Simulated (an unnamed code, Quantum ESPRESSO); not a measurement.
## SnO2 (rutile): bulk modulus from a few volumes

How stiff is rutile SnO2 under hydrostatic load? Each row relaxes cell and atoms at a set pressure. The phase is followed to these pressures whether or not it stays the stable one.

Calculated with Quantum ESPRESSO 7.5, PBEsol, PseudoDojo 0.4.1 norm-conserving potentials, cutoff 1170 eV, Fermi–Dirac smearing 0.02 eV, k-mesh 6×6×9, no spin polarisation, no spin-orbit coupling.

Reference cell, relaxed at zero pressure with PBEsol (P4_2/mnm): a = 4.7770 Å, b = 4.7770 Å, c = 3.2211 Å, α = 90.00°, β = 90.00°, γ = 90.00°.

```
atom       x       y       z
  Sn  0.0000  0.0000  0.0000
  Sn  0.5000  0.5000  0.5000
   O  0.3064  0.3064  0.0000
   O  0.1936  0.8064  0.5000
   O  0.6936  0.6936  0.0000
   O  0.8064  0.1936  0.5000
```

| V (Å³/atom) | V/V0 | P (GPa) | E − E0 (meV/atom) |
| --- | --- | --- | --- |
| 12.5348 | 1.0232 | −3.985 | 3.6 |
| 11.9449 | 0.9750 | 4.999 | 4.7 |
| 11.6805 | 0.9535 | 9.995 | 17.0 |
| 11.4465 | 0.9344 | 14.992 | 35.2 |
| 11.2369 | 0.9172 | 19.982 | 58.1 |

V0 = 12.2507 Å³ an atom, where the residual pressure P0 is −0.001 GPa. **Question.** Fit the Birch–Murnaghan law and give the pressure and the energy at V = 10.8710 Å³ an atom, a row left out above.

With the Eulerian strain f = ½[(V0/V)^(2/3) − 1] and F = (P − P0)/[3f(1 + 2f)^(5/2)], the third-order law is the line F = B0 + (3/2) B0 (B′ − 4) f.

| f | F (GPa) |
| --- | --- |
| 0.02964 | 194.61 |
| 0.02315 | 192.76 |
| 0.01614 | 190.65 |
| 0.00850 | 188.04 |
| −0.00758 | 181.93 |

A straight line through the 5 rows: the means are 0.01397 for f and 189.6 for F, Σ(Δx)² = 0.0008289 and ΣΔxΔy = 0.2836, so the slope is 0.2836/0.0008289 = 342.18 and the intercept 189.6 − (342.18)(0.01397) = 184.82.

Hence B0 = 184.8 GPa and B′ = 4 + (342.2)/(1.5 × 184.8) = 5.23. For the withheld volume f = 0.04146, F = 199.00 GPa and P = 30.20 GPa, an extrapolation past the fitted rows. The run itself gives 29.99 GPa, so the estimate misses by 0.21 GPa, more than the largest misfit of the fitted rows (0.04 GPa).

Integrating the same law gives E − E0 = (9/2) B0 V0 f²[1 + (B′ − 4) f] + P0(V0 − V), with 1 GPa Å³ = 6.2415 meV: 114.9 meV an atom. The run itself gives 114.8 meV, so the estimate misses by 0.1 meV, a rounding's worth.

The same fit over all rows at other levels or in other programs gives B0 = 186 GPa with PBEsol (unnamed code).

Measured volume: 11.919 Å³ an atom (doi:10.1107/S0108768197001468), so V0 is +2.8 % off. A stiffness follows the volume as d ln B/d ln V = −B′, which moves B0 by about +15 % when it is taken at the measured volume.

The calculation is for a static lattice, while measurements hold thermal and zero-point motion.

Measured cost of this study's runs, whether or not they are used above (PBEsol, SnO2, 6 atoms, k-mesh 6×6×9), on shared hosts:

| program | run | cutoff | hardware | runs | wall time |
| --- | --- | --- | --- | --- | --- |
| unnamed code | cell relaxation | 600 eV | 4 threads of Arm Neoverse V1 | 1 | 16 s |
| unnamed code | cell relaxation and bands | 600 eV | 4 threads of Arm Neoverse V1 | 7 | 11 to 21 s each |

[Logs are printed without paths, hosts, clocks, repeated set-up lines and the standing remarks that a program may print on its own settings, such as how far it seeks lower states.]
